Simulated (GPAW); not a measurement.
## AlAs (F-43m): how ε∞ follows the gap

The empty bands of AlAs (F-43m) are shifted up rigidly by Δ, and ε∞ is computed for each shift.

Symmetry: F-43m, No. 216, cubic system. The conventional cell has a = 5.661 Å, b = 5.661 Å, c = 5.661 Å, α = 90.00°, β = 90.00°, γ = 90.00°. As on site c has 4 Al at 2.45 Å as nearest neighbours. Around Al on site a lie 4 As at 2.45 Å.

Method: GPAW 26.7.0, LDA, RPA, k-mesh 11×11×11, local fields up to 50 eV, Lorentzian half width 0.15 eV.

Launch of the response step: `OMP_NUM_THREADS=1 python df.py`. The series took 3.4 min in all, its band step included, on 1 thread of Arm Neoverse N1, with other jobs on the host.

| Δ (eV) | ε∞ |
| --- | --- |
| 0.00 | 9.238 |
| 0.40 | 8.554 |
| 0.80 | 7.985 |
| 1.20 | 7.501 |
| 1.60 | 7.087 |
| 2.00 | ? |

With one effective transition at E₀ and fixed dipole strength, ε∞ − 1 = A/(E₀ + Δ), so 1/(ε∞ − 1) is linear in Δ.

Working, on the rows shown:

| x = Δ (eV) | y = 1/(ε∞ − 1) |
| --- | --- |
| 0 | 0.121389 |
| 0.4 | 0.13238 |
| 0.8 | 0.143164 |
| 1.2 | 0.153822 |
| 1.6 | 0.164285 |

Means: x̄ = 0.8, ȳ = 0.14301. Σ(x − x̄)(y − ȳ) = 0.04289, Σ(x − x̄)² = 1.6. Slope = 0.04289 / 1.6 = 0.02681; intercept = ȳ − slope · x̄ = 0.12156. Turned back into ε∞, the line misses the rows shown by at most 0.012.

**Question.** Fill in the last column of the withheld row.

**Answer.** At x = 2 the line gives y = 0.17518, that is 6.708. The run gave 6.722, so the extrapolation is off by 0.014, 0.5 % of the range in the table.

Refitted with all rows, the slope is 0.02666 and the intercept 0.12164. These give E₀ = intercept/slope = 4.6 eV, far above the least direct gap of 1.87 eV: most of the screening comes from transitions well over the edge. Over the first step ε∞ falls by 19 % per eV. Excitons are left out; LDA gaps are as a rule too small. The values come from a sum over the points of one k-mesh and carry its error, which grows as the direct gap shrinks. Spin-orbit coupling is left out.
